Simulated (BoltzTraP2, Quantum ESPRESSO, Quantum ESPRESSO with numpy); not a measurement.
# Strain and the band edges of BP, part 2 of 2

Wanted: volume and shear deformation potentials of BP, with elastic constants from the same runs.

Quantum ESPRESSO 7.5; DFT LDA, scalar-relativistic, plane waves, PseudoDojo norm-conserving pseudopotentials.

So far. Step 6 (Ground state of the strained cell: uniform, -1 %): The run ends at a pressure of -0.67 GPa. Step 8 (Ground state of the strained cell: along z, +1 %): The run ends at a pressure of -7.08 GPa.

### Step 10. Ground state of the strained cell: along z, -1 %

The opposite sign, so that central differences cancel the even orders.

The cell differs from the one that the last finished run ended in (a 3.225 → 3.193 Å, b 3.225 → 3.193 Å, α 60.2 → 59.8°, β 60.2 → 59.8°, γ 59.7 → 60.3°).

scf.in

```
&control
   calculation = 'scf'
   prefix = 'x'
   outdir = './tmp'
   pseudo_dir = './pseudo'
   tprnfor = .true.
   tstress = .true.
/
&system
   ibrav = 0
   nat = 2
   ntyp = 2
   ecutwfc = 76.0
   occupations = 'fixed'
   nbnd = 6
/
&electrons
   conv_thr = 1.0d-10
   mixing_beta = 0.7
   electron_maxstep = 100
/
ATOMIC_SPECIES
 B      10.8100  B.upf
 P      30.9738  P.upf
CELL_PARAMETERS angstrom
     0.000000000    2.269000000    2.246310000
     2.269000000    0.000000000    2.246310000
     2.269000000    2.269000000    0.000000000
ATOMIC_POSITIONS crystal
 B      0.000000000   0.000000000   0.000000000
 P      0.750000000   0.750000000   0.750000000
K_POINTS automatic
 8 8 8 0 0 0
```

Run with:

```
> OMP_NUM_THREADS=1 mpirun -n 8 pw.x -nk 8 -in scf.in > scf.out
```

The log of the run:

```text
[banner, memory and clock lines left out]
Program PWSCF v.7.5

     Message from routine setup:
     using ibrav=0 with symmetry is DISCOURAGED, use correct ibrav instead

     G-vector sticks info

     bravais-lattice index     =            0
     lattice parameter (alat)  =       6.0336  a.u.
     unit-cell volume          =     156.0865 (a.u.)^3
     number of atoms/cell      =            2
     number of atomic types    =            2
     number of electrons       =         8.00
[...]
atom    2 type  2   force =     0.00000000   -0.00000000    0.00000000

     Total force =     0.000000     Total SCF correction =     0.000000

     Computing stress (Cartesian axis) and pressure

          total   stress  (Ry/bohr**3)                   (kbar)     P=      -40.05
[...]
-0.00000000  -0.00033286   0.00000000           -0.00      -48.96        0.00
   0.00000000   0.00000000  -0.00015112            0.00        0.00      -22.23

     XML data file, charge density, pseudopotentials, collected wavefunctions
[key lines of the parts left out:]
!    total energy              =     -19.89133671 Ry
convergence has been achieved in   9 iterations
```

The job ended after 2.9 s (8 MPI ranks of Arm Neoverse V1, shared host; peak memory 0.22 GiB).

The run ends at a pressure of -4.00 GPa.

### Step 11. Strained cell: along z, -1 %

bands.in

```
&control
  verbosity = 'high'
   calculation = 'bands'
   prefix = 'x'
   outdir = './tmp'
   pseudo_dir = './pseudo'
/
&system
  nbnd = 12
   ibrav = 0
   nat = 2
   ntyp = 2
   ecutwfc = 76.0
   occupations = 'fixed'
/
&electrons
  diago_full_acc = .true.
  diago_thr_init = 1.0d-9
   conv_thr = 1.0d-10
   mixing_beta = 0.7
   electron_maxstep = 100
/
ATOMIC_SPECIES
 B      10.8100  B.upf
 P      30.9738  P.upf
CELL_PARAMETERS angstrom
     0.000000000    2.269000000    2.246310000
     2.269000000    0.000000000    2.246310000
     2.269000000    2.269000000    0.000000000
ATOMIC_POSITIONS crystal
 B      0.000000000   0.000000000   0.000000000
 P      0.750000000   0.750000000   0.750000000
K_POINTS crystal
 4
   0.000000000  0.412210547  0.412210547 1
   0.412210547  0.000000000  0.412210547 1
   0.412210547  0.412210547  0.000000000 1
   0.000000000  0.000000000  0.000000000 1
```

Run with:

```
> OMP_NUM_THREADS=1 mpirun -n 8 pw.x -nk 8 -in bands.in > bands.out
```

The log of the run:

```text
[banner, memory and clock lines left out]
Program PWSCF v.7.5

     Atomic positions and unit cell read from directory:
     ./tmp/x.save/

     Message from routine setup:
     using ibrav=0 with symmetry is DISCOURAGED, use correct ibrav instead

     Message from routine divide_et_impera:
     suboptimal parallelization: some nodes have no k-points

     G-vector sticks info

     bravais-lattice index     =            0
     lattice parameter (alat)  =       6.0336  a.u.
     unit-cell volume          =     156.0865 (a.u.)^3
     number of atoms/cell      =            2
[...]
-2.4921   1.8113   5.2191   5.2406  10.3879  11.3387  20.1885  20.4426
    23.7499  25.0748  27.2770  27.8065

          k =-0.0000 0.5800 0.0000 (  1740 PWs)   bands (ev):

    -2.4921   1.8113   5.2191   5.2406  10.3879  11.3387  20.1885  20.4426
    23.7499  25.0748  27.2770  27.8065

          k = 0.0000-0.0000 0.5859 (  1736 PWs)   bands (ev):

    -2.4172   1.9216   5.1280   5.1280  10.2576  11.2343  20.3112  20.3112
    23.8749  24.9859  27.3635  28.0199

          k = 0.0000 0.0000 0.0000 (  1791 PWs)   bands (ev):

    -6.3276   9.1267   9.1267   9.2240  12.5247  12.5806  12.5806  16.6515
    20.5006  21.1388  21.3966  24.6537

     XML data file, pseudopotentials, collected wavefunctions
```

The job ended after 1.1 s (8 MPI ranks; peak memory 0.22 GiB).

From the highest filled level of the list; bands 1 to 4 are filled. Levels at the listed points:

```
    k1      k2      k3  band 2 (eV)  band 3 (eV)  band 4 (eV)  band 5 (eV)  band 6 (eV)  band 7 (eV)
     0  0.4122  0.4122       -7.413       -4.005       -3.983        1.164        2.115        10.96
0.4122       0  0.4122       -7.413       -4.005       -3.983        1.164        2.115        10.96
0.4122  0.4122       0       -7.302       -4.096       -4.096        1.034         2.01        11.09
     0       0       0      -0.0973      -0.0973            0        3.301        3.357        3.357
```

### Step 12. Ground state of the strained cell: shear along [111], +1 %

A shear along [111] gives the trigonal potential and C44. The ions follow it, since the sublattices can shift against each other.

The cell differs from the one that the last finished run ended in (a 3.193 → 3.241 Å, b 3.193 → 3.241 Å, c 3.209 → 3.241 Å, α 59.8 → 58.7°, β 59.8 → 58.7°, γ 60.3 → 58.7°).

relax.in

```
&control
   calculation = 'relax'
   prefix = 'x'
   outdir = './tmp'
   pseudo_dir = './pseudo'
   tprnfor = .true.
   tstress = .true.
   forc_conv_thr = 2.0d-05
   etot_conv_thr = 1.0d-07
   nstep = 40
/
&system
   ibrav = 0
   nat = 2
   ntyp = 2
   ecutwfc = 76.0
   occupations = 'fixed'
   nbnd = 6
/
&electrons
   conv_thr = 1.0d-10
   mixing_beta = 0.7
   electron_maxstep = 100
/
&ions
/
ATOMIC_SPECIES
 B      10.8100  B.upf
 P      30.9738  P.upf
CELL_PARAMETERS angstrom
     0.045380000    2.291690000    2.291690000
     2.291690000    0.045380000    2.291690000
     2.291690000    2.291690000    0.045380000
ATOMIC_POSITIONS crystal
 B      0.000000000   0.000000000   0.000000000
 P      0.750000000   0.750000000   0.750000000
K_POINTS automatic
 8 8 8 0 0 0
```

Run with:

```
> OMP_NUM_THREADS=1 mpirun -n 8 pw.x -nk 8 -in relax.in > relax.out
```

The log of the run:

```text
[banner, memory and clock lines left out]
Program PWSCF v.7.5

     Message from routine setup:
     using ibrav=0 with symmetry is DISCOURAGED, use correct ibrav instead

     G-vector sticks info

     bravais-lattice index     =            0
     lattice parameter (alat)  =       6.1251  a.u.
     unit-cell volume          =     157.6161 (a.u.)^3
     number of atoms/cell      =            2
     number of atomic types    =            2
     number of electrons       =         8.00
[...]
Gradient error          =      6.5E-06 Ry/Bohr

     bfgs converged in   4 scf cycles and   3 bfgs steps
     (criteria: energy <  1.0E-07 Ry, force <  2.0E-05 Ry/Bohr)

     End of BFGS Geometry Optimization

     Final energy             =     -19.8897722884 Ry

     File ./tmp/x.bfgs deleted, as requested
Begin final coordinates

ATOMIC_POSITIONS (crystal)
B               -0.0007016664       -0.0007016664       -0.0007016664
P                0.7507016664        0.7507016664        0.7507016664
End final coordinates

     XML data file, charge density, pseudopotentials, collected wavefunctions
[key lines of the parts left out:]
!    total energy              =     -19.88977229 Ry
convergence has been achieved in   3 iterations
```

The job ended after 6.5 s (8 MPI ranks; peak memory 0.22 GiB; 51 s of CPU time).

The relaxation ends 0.5 meV an atom lower, with a largest force of 2.9e-4 eV/Å.

### Step 13. Strained cell: shear along [111], +1 %

bands.in, as its differences from that of step 11:

```diff
@@ -26,8 +26,8 @@
 CELL_PARAMETERS angstrom
-     0.000000000    2.269000000    2.246310000
-     2.269000000    0.000000000    2.246310000
-     2.269000000    2.269000000    0.000000000
+     0.045380000    2.291690000    2.291690000
+     2.291690000    0.045380000    2.291690000
+     2.291690000    2.291690000    0.045380000
 ATOMIC_POSITIONS crystal
- B      0.000000000   0.000000000   0.000000000
- P      0.750000000   0.750000000   0.750000000
+ B     -0.000701666  -0.000701666  -0.000701666
+ P      0.750701666   0.750701666   0.750701666
 K_POINTS crystal
```

Run with:

```
> OMP_NUM_THREADS=1 mpirun -n 8 pw.x -nk 8 -in bands.in > bands.out
```

The log of the run:

```text
[banner, memory and clock lines left out]
Program PWSCF v.7.5

     Atomic positions and unit cell read from directory:
     ./tmp/x.save/

     Message from routine setup:
     using ibrav=0 with symmetry is DISCOURAGED, use correct ibrav instead

     Message from routine divide_et_impera:
     suboptimal parallelization: some nodes have no k-points

     G-vector sticks info

     bravais-lattice index     =            0
     lattice parameter (alat)  =       6.1251  a.u.
     unit-cell volume          =     157.6161 (a.u.)^3
     number of atoms/cell      =            2
[...]
-2.5482   1.7488   4.9446   5.2590  10.1873  11.2256  20.0417  20.1021
    23.5785  24.8694  26.8665  27.7345

          k =-0.0058 0.5890-0.0058 (  1753 PWs)   bands (ev):

    -2.5482   1.7488   4.9446   5.2590  10.1873  11.2256  20.0417  20.1021
    23.5785  24.8694  26.8665  27.7345

          k =-0.0058-0.0058 0.5890 (  1753 PWs)   bands (ev):

    -2.5482   1.7488   4.9446   5.2590  10.1873  11.2256  20.0417  20.1021
    23.5785  24.8694  26.8665  27.7345

          k = 0.0000 0.0000 0.0000 (  1779 PWs)   bands (ev):

    -6.3748   8.8628   9.1087   9.1087  12.0333  12.5875  12.5875  16.4244
    20.3216  21.1168  21.1168  24.5033

     XML data file, pseudopotentials, collected wavefunctions
```

Wall time 1.2 s (8 MPI ranks); peak memory 0.22 GiB.

From the highest filled level of the list; bands 1 to 4 are filled. Levels at the listed points:

```
    k1      k2      k3  band 2 (eV)  band 3 (eV)  band 4 (eV)  band 5 (eV)  band 6 (eV)  band 7 (eV)
     0  0.4122  0.4122        -7.36       -4.164        -3.85        1.079        2.117        10.93
0.4122       0  0.4122        -7.36       -4.164        -3.85        1.079        2.117        10.93
0.4122  0.4122       0        -7.36       -4.164        -3.85        1.079        2.117        10.93
     0       0       0      -0.2459            0            0        2.925        3.479        3.479
```

### Step 14. Ground state of the strained cell: shear along [111], -1 %

The opposite sign, so that central differences cancel the even orders.

The cell differs from the one that the last finished run ended in (a 3.241 → 3.177 Å, b 3.241 → 3.177 Å, c 3.241 → 3.177 Å, α 58.7 → 61.3°, β 58.7 → 61.3°, γ 58.7 → 61.3°).

relax.in, as its differences from that of step 12:

```diff
@@ -30,5 +30,5 @@
 CELL_PARAMETERS angstrom
-     0.045380000    2.291690000    2.291690000
-     2.291690000    0.045380000    2.291690000
-     2.291690000    2.291690000    0.045380000
+    -0.045380000    2.246310000    2.246310000
+     2.246310000   -0.045380000    2.246310000
+     2.246310000    2.246310000   -0.045380000
 ATOMIC_POSITIONS crystal
```

Run with:

```
> OMP_NUM_THREADS=1 mpirun -n 8 pw.x -nk 8 -in relax.in > relax.out
```

The log of the run:

```text
[banner, memory and clock lines left out]
Program PWSCF v.7.5

     Message from routine setup:
     using ibrav=0 with symmetry is DISCOURAGED, use correct ibrav instead

     G-vector sticks info

     bravais-lattice index     =            0
     lattice parameter (alat)  =       6.0038  a.u.
     unit-cell volume          =     157.6155 (a.u.)^3
     number of atoms/cell      =            2
     number of atomic types    =            2
     number of electrons       =         8.00
[...]
Gradient error          =      4.6E-06 Ry/Bohr

     bfgs converged in   4 scf cycles and   3 bfgs steps
     (criteria: energy <  1.0E-07 Ry, force <  2.0E-05 Ry/Bohr)

     End of BFGS Geometry Optimization

     Final energy             =     -19.8897501074 Ry

     File ./tmp/x.bfgs deleted, as requested
Begin final coordinates

ATOMIC_POSITIONS (crystal)
B                0.0008718130        0.0008718130        0.0008718130
P                0.7491281870        0.7491281870        0.7491281870
End final coordinates

     XML data file, charge density, pseudopotentials, collected wavefunctions
[key lines of the parts left out:]
!    total energy              =     -19.88975011 Ry
convergence has been achieved in   3 iterations
```

Run time: 6.3 s. Hardware: 8 MPI ranks; peak memory 0.22 GiB; 50 s of CPU time.

The relaxation ends 0.9 meV an atom lower, with a largest force of 2.0e-4 eV/Å.

### Step 15. Strained cell: shear along [111], -1 %

bands.in, as its differences from that of step 13:

```diff
@@ -26,8 +26,8 @@
 CELL_PARAMETERS angstrom
-     0.045380000    2.291690000    2.291690000
-     2.291690000    0.045380000    2.291690000
-     2.291690000    2.291690000    0.045380000
+    -0.045380000    2.246310000    2.246310000
+     2.246310000   -0.045380000    2.246310000
+     2.246310000    2.246310000   -0.045380000
 ATOMIC_POSITIONS crystal
- B     -0.000701666  -0.000701666  -0.000701666
- P      0.750701666   0.750701666   0.750701666
+ B      0.000871813   0.000871813   0.000871813
+ P      0.749128187   0.749128187   0.749128187
 K_POINTS crystal
```

Run with:

```
> OMP_NUM_THREADS=1 mpirun -n 8 pw.x -nk 8 -in bands.in > bands.out
```

The log of the run:

```text
[banner, memory and clock lines left out]
Program PWSCF v.7.5

     Atomic positions and unit cell read from directory:
     ./tmp/x.save/

     Message from routine setup:
     using ibrav=0 with symmetry is DISCOURAGED, use correct ibrav instead

     Message from routine divide_et_impera:
     suboptimal parallelization: some nodes have no k-points

     G-vector sticks info

     bravais-lattice index     =            0
     lattice parameter (alat)  =       6.0038  a.u.
     unit-cell volume          =     157.6155 (a.u.)^3
     number of atoms/cell      =            2
[...]
-2.5477   1.7494   4.9352   5.2689  10.1830  11.2304  20.0095  20.1364
    23.5748  24.8702  26.8643  27.7103

          k = 0.0058 0.5773 0.0058 (  1751 PWs)   bands (ev):

    -2.5477   1.7494   4.9352   5.2689  10.1830  11.2304  20.0095  20.1364
    23.5748  24.8702  26.8643  27.7103

          k = 0.0058 0.0058 0.5773 (  1751 PWs)   bands (ev):

    -2.5477   1.7494   4.9352   5.2689  10.1830  11.2304  20.0095  20.1364
    23.5748  24.8702  26.8643  27.7103

          k = 0.0000 0.0000 0.0000 (  1789 PWs)   bands (ev):

    -6.3744   8.9496   8.9496   9.1807  12.2528  12.2528  12.6938  16.4339
    20.3222  21.1169  21.1169  24.5515

     XML data file, pseudopotentials, collected wavefunctions
```

Elapsed: 1.1 s, on 8 MPI ranks; peak memory 0.22 GiB.

From the highest filled level of the list; bands 1 to 4 are filled. Levels at the listed points:

```
    k1      k2      k3  band 2 (eV)  band 3 (eV)  band 4 (eV)  band 5 (eV)  band 6 (eV)  band 7 (eV)
     0  0.4122  0.4122       -7.431       -4.245       -3.912        1.002         2.05        10.83
0.4122       0  0.4122       -7.431       -4.245       -3.912        1.002         2.05        10.83
0.4122  0.4122       0       -7.431       -4.245       -3.912        1.002         2.05        10.83
     0       0       0      -0.2311      -0.2311            0        3.072        3.072        3.513
```

### Step 16. Deformation potentials

Levels of different cells share no zero. Differences between bands need none; single edges are taken against the potential at the nuclei.

This step: DFT LDA, scalar-relativistic, plane waves, PseudoDojo norm-conserving pseudopotentials (Quantum ESPRESSO with numpy post-processing).

Numbers from this step:

```
bulk modulus                            : 153.9 GPa
conduction volume potential             : 3.257 eV, from the electrostatic potential at the nuclei
valence volume potential                : 2.088 eV, from the electrostatic potential at the nuclei
C11                                     : 331.8 GPa
C12                                     : 64.5 GPa
C44                                     : 183.4 GPa
shear deformation potential b           : -3.249 eV (Bir-Pikus, valence band at Γ)
shear deformation potential d           : -4.59 eV (Bir-Pikus, valence band at Γ)
Ξu of the Δ valleys                     : 12.86 eV, Herring-Vogt Xi_u of that conduction valley
effective acoustic potentials           : 8.69, 7.23 eV, electrons and holes, as the scattering model takes them: the volume part, with a shear part where a uniaxial potential or b and d were obtained; below cubic symmetry the r.m.s. over the strain directions that were run, each counted once
volume deformation potential of the gap : 1.169 eV, dE_gap/dlnV
pressure coefficient of the gap         : -7.6 meV/GPa
```

Central differences at +-0.01; hydro per unit volume strain; trig: xy = yz = xz; mean over a degenerate set; potential at the nuclei: smooth potential under a Gaussian of 0.2 Å, mean over atoms; neither reference gives absolute potentials. Deformation, by row:

```
strain        band     point  kx (Å⁻¹)  ky (Å⁻¹)  kz (Å⁻¹)  dE/d(strain), from the electrostatic potential at the nuclei (eV)  the same from the deepest semicore band (eV)  lowest branch less the mean (eV)  highest branch less the mean (eV)
 hydro  conduction  Γ-X 0.82     1.141         0         0                                                              3.257                                             -                                 -                                  -
 hydro     valence         Γ         0         0         0                                                              2.088                                             -                                 0                                  0
    zz  conduction  Γ-X 0.82     1.141         0         0                                                              -1.03                                             -                                 -                                  -
    zz  conduction  Γ-X 0.82         0         0     1.141                                                              11.83                                             -                                 -                                  -
    zz     valence         Γ         0         0         0                                                              2.091                                             -                            -6.497                              3.249
  trig  conduction  Γ-X 0.82     1.141         0         0                                                              0.215                                             -                                 -                                  -
  trig     valence         Γ         0         0         0                                                              0.001                                             -                             -15.9                               7.95
```

One per cent more volume, by uniform scaling, moves the gap of 1.20 eV by +12 meV.

### Step 17. Results

| Item | Value |
| --- | --- |
| bulk modulus | 153.9 GPa |
| conduction volume potential | 3.257 eV, from the electrostatic potential at the nuclei |
| valence volume potential | 2.088 eV, from the electrostatic potential at the nuclei |
| C11 | 331.8 GPa |
| C12 | 64.5 GPa |
| C44 | 183.4 GPa |
| shear deformation potential b | -3.249 eV (Bir-Pikus, valence band at Γ) |
| shear deformation potential d | -4.59 eV (Bir-Pikus, valence band at Γ) |
| Ξu of the Δ valleys | 12.86 eV, Herring-Vogt Xi_u of that conduction valley |
| effective acoustic potentials | 8.69, 7.23 eV, electrons and holes, as the scattering model takes them: the volume part, with a shear part where a uniaxial potential or b and d were obtained; below cubic symmetry the r.m.s. over the strain directions that were run, each counted once |
| volume deformation potential of the gap | 1.169 eV, dE_gap/dlnV |
| pressure coefficient of the gap | -7.6 meV/GPa |

**Reading.** The gap changes by 1.17 eV per unit of uniform volume strain, and by -8 meV per GPa of hydrostatic pressure. Uniform shrinking of the cell narrows the gap. A stretch along a cube axis splits the equivalent conduction valleys, which repopulates them and changes the conductivity mass. Differences between bands need no reference. Shifts of a single edge depend on the reference, and the one used here is not absolute. Without spin–orbit coupling the valence top is threefold; the coupling would split off one band and change the heavy-hole masses.

[Launcher and loader lines and one remark on files are left out of these logs.]

[Logs are printed without paths, hosts, clocks, repeated set-up lines and the standing remarks that a program may print on its own settings, such as how far it seeks lower states.]

[Hosts, paths, dates, database ids (printed as entryN), source tags and the programs' standing remarks are cut or masked in the printed files.]
